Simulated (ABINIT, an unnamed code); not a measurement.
Planning a run of ABINIT 10.8.3.22 (patched build) on BaTe (Fm-3m). The input:

```
acell 3*1.0 Angstrom
rprim 
  -0.000000000000 3.493000000000 3.493000000000
  3.493000000000 -0.000000000000 3.493000000000
  3.493000000000 3.493000000000 -0.000000000000
ntypat 2
znucl 56 52
natom 2
typat 1 2
xred 
  0.000000000000 0.000000000000 0.000000000000
  0.500000000000 0.500000000000 0.500000000000
pp_dirpath "pseudos"
pseudos "Ba.upf, Te.upf"
ecut 34
ngkpt 4 4 4
nshiftk 1
shiftk 0 0 0
kptopt 1
chksymbreak 0
istwfk *1
occopt 1
irdwfk 1
optdriver 4
nband 69
gwcalctyp 0
ecutsigx 34
symsigma 1
nkptgw 2
kptgw 
  0.0000000000 0.0000000000 0.0000000000
  0.5000000000 0.5000000000 0.0000000000
bdgw 
  11 17
  12 15
ecuteps 4.2
irdscr 1
ppmodel 1
indata_prefix "in"
outdata_prefix "out"
tmpdata_prefix "tmp"
```

The database entry behind the starting cell differs from later determinations by our own check (about 0.2 % short), so it need not match the best structure at ambient conditions.

```sh
abinit run.abi > log
```

Q: Estimate wall time and host memory on 1 MPI rank of Arm Neoverse V1, shared host.

It took 31 s; on shared hardware allow 16 s to 63 s. Peak host memory was 0.58 GiB.

[Paths, hosts, dates, memory and timing lines, banners, echoed tables and standing remarks are left out of the program output.]

[Logs are printed without paths, hosts, clocks, repeated set-up lines and the standing remarks that a program may print on its own settings, such as how far it seeks lower states.]

[Runs of the session that timed out or met a known fault of the program may be left out.]

[Hosts, paths, dates, database ids (printed as entryN), source tags and the programs' standing remarks are cut or masked in the printed files.]

[G0W0 gaps are taken among the corrected bands and points alone; a level outside them can change the order at an edge.]

[Where the unnamed code stands beside ABINIT at settings called matched, ABINIT's density can come from a denser mesh and the files from another edition; pairs whose starting gaps differed by over 0.03 eV were left out, so agreement reads better than it is.]
